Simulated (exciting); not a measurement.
Consider In2O3, space group R-3c.

```xyz
10
Lattice="2.7435 1.5840 4.8367 -2.7435 1.5840 4.8367 0.0000 -3.1679 4.8367" Properties=species:S:1:pos:R:3 pbc="T T T"
In    0.0000    0.0000   12.4396
In    0.0000    0.0000    9.3254
In    0.0000    0.0000    2.0704
In    0.0000    0.0000    5.1846
O    -1.9259   -0.1679    6.0458
O     0.8176    1.7519    6.0458
O     1.1084   -1.5840    6.0458
O     1.9259    0.1679    8.4642
O    -0.8176   -1.7519    8.4642
O    -1.1084    1.5840    8.4642
```

Absorber: atom 5, with 2 In at 2.12 Å and 2 In at 2.26 Å (4-fold, site symmetry 2). Method: exciting, all-electron LAPW+lo, LDA, exchange and screened direct term (singlet BSE), 3×3×3 shifted k points, 42 conduction bands, |G+q| up to 3 bohr⁻¹, full RPA screening with nempty = 76, Lorentzian half width 0.45 eV.

**Question.** Predict the O K near-edge structure at this level.

Bound core exciton? Undecided on this mesh: the first bright state (over 5 % of the brightest) lies at 0.18 eV from the Kohn–Sham onset and at -0.51 eV from the lowest bare transition of its own mesh. Maxima (height): 2.9 eV (1.00), 7.2 eV (0.64) and 12.1 eV (0.19).

Energy from the Kohn–Sham onset, core level to the lowest empty state found on the meshes used; Im ε in relative units:

| E (eV) | Im ε |
| --- | --- |
| -2.0 | 0.02 |
| -1.5 | 0.03 |
| -1.0 | 0.04 |
| -0.5 | 0.05 |
| 0.0 | 0.09 |
| 0.5 | 0.14 |
| 1.0 | 0.25 |
| 1.5 | 0.38 |
| 2.0 | 0.64 |
| 2.5 | 0.88 |
| 3.0 | 0.99 |
| 3.5 | 0.80 |
| 4.0 | 0.54 |
| 4.5 | 0.40 |
| 5.0 | 0.35 |
| 5.5 | 0.43 |
| 6.0 | 0.50 |
| 6.5 | 0.59 |
| 7.0 | 0.63 |
| 7.5 | 0.63 |
| 8.0 | 0.59 |
| 8.5 | 0.44 |
| 9.0 | 0.36 |
| 9.5 | 0.31 |
| 10.0 | 0.29 |
| 10.5 | 0.24 |
| 11.0 | 0.19 |
| 11.5 | 0.17 |
| 12.0 | 0.19 |
| 12.5 | 0.17 |
| 13.0 | 0.16 |
| 13.5 | 0.15 |
| 14.0 | 0.15 |
| 14.5 | 0.13 |
| 15.0 | 0.10 |
| 15.5 | 0.08 |
| 16.0 | 0.08 |
| 16.5 | 0.08 |
| 17.0 | 0.10 |
| 17.5 | 0.12 |
| 18.0 | 0.11 |
| 18.5 | 0.11 |
| 19.0 | 0.13 |
| 19.5 | 0.13 |
| 20.0 | 0.12 |
| 20.5 | 0.12 |
| 21.0 | 0.12 |

Binding energies aren't converged on 27 k points, and fine structure above the first lines is partly noise of the mesh. The kernel cutoff is low for a compact core orbital, so the effect of exchange is a lower bound. The zero comes from the unshifted 3×3×3 ground-state mesh; it is exact only where the band minimum lies on that mesh. The structure is a published determination, not relaxed.

Wall times in the study that this comes from, which may hold more runs than are used here (exciting, LDA, LAPW, In2O3, 10 atoms, k-mesh 3×3×3), all on 2 MPI ranks of Arm Neoverse V1, shared host:

| run | empty bands | runs | wall time |
| --- | --- | --- | --- |
| SCF | – | 2 | 2.6 to 2.8 min each |
| core-level BSE | 42 | 1 | 38 min |

Each time is that of one step. Some steps read the files of earlier runs, which need not all be listed here.

[Banner, clock and machine lines of the logs are left out without a mark of their own.]

[Logs are printed without paths, hosts, clocks, repeated set-up lines and the standing remarks that a program may print on its own settings, such as how far it seeks lower states.]

[Hosts, paths, dates, database ids (printed as entryN), source tags and the programs' standing remarks are cut or masked in the printed files.]
